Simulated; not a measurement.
The system is NbC (Niobocarbide, Fm-3m), space group Fm-3m.

The structure is cubic, space group Fm-3m (No. 225). Conventional cell: a = 4.485 Å, b = 4.485 Å, c = 4.485 Å, α = 90.00°, β = 90.00°, γ = 90.00°. Nb has 6 C at 2.24 Å nearest. C has 6 Nb at 2.24 Å nearest. Farther neighbours are not listed.

```
Nb C
1.0
     0.00000    2.24247    2.24247
     2.24247    0.00000    2.24247
     2.24247    2.24247    0.00000
Nb C
1 1
Cartesian
  0.0000 0.0000 0.0000
  2.2425 2.2425 2.2425
```

Method: DFT PBE, scalar-relativistic, plane waves, PAW; PAW set soft_1. Settings: cutoff 420 eV, 16×16×16 k-mesh, Methfessel-Paxton occupations, smearing width 0.2 eV, PAW set soft 1. With no gap, or one that is small against the smearing, the frequencies hang on the k mesh and the smearing, most of all near Kohn anomalies. The phonon runs are without spin polarisation, although the cell has an odd electron count.

Patterns of degenerate modes are one choice out of their space.

What does the calculation give for the vibrational modes at Γ?

2 atoms give 6 modes, of which three are translations at zero and 3 are optical. In the optical mode the centre of mass rests, so C takes the share M(Nb)/(M(C) + M(Nb)) = 89 % of the kinetic energy. The highest mode in this list at Γ lies at 520.5 cm⁻¹.

Modes at Γ, with each element's share of the kinetic energy:

```
mode  frequency (cm⁻¹)  symmetry  Nb %  C %
   1               0.0  acoustic    89   11
   2               0.0  acoustic    89   11
   3               0.0  acoustic    89   11
   4             520.5       T1u    11   89
   5             520.5       T1u    11   89
   6             520.5       T1u    11   89
```

Displacements in mode 6 (520.5 cm⁻¹), the largest set to 1:
```
Nb1  0.00 -0.13  0.00
C2   0.00  1.00  0.00
```

Measured cost: 9.5 s on 4 threads of Arm Neoverse V1, shared host (DFPT phonons, PBE, NbC, 2 atoms, k-mesh 16×16×16, cutoff 420 eV).

[Logs are printed without paths, hosts, clocks, repeated set-up lines and the standing remarks that a program may print on its own settings, such as how far it seeks lower states.]

[Hosts, paths, dates, database ids (printed as entryN), source tags and the programs' standing remarks are cut or masked in the printed files.]
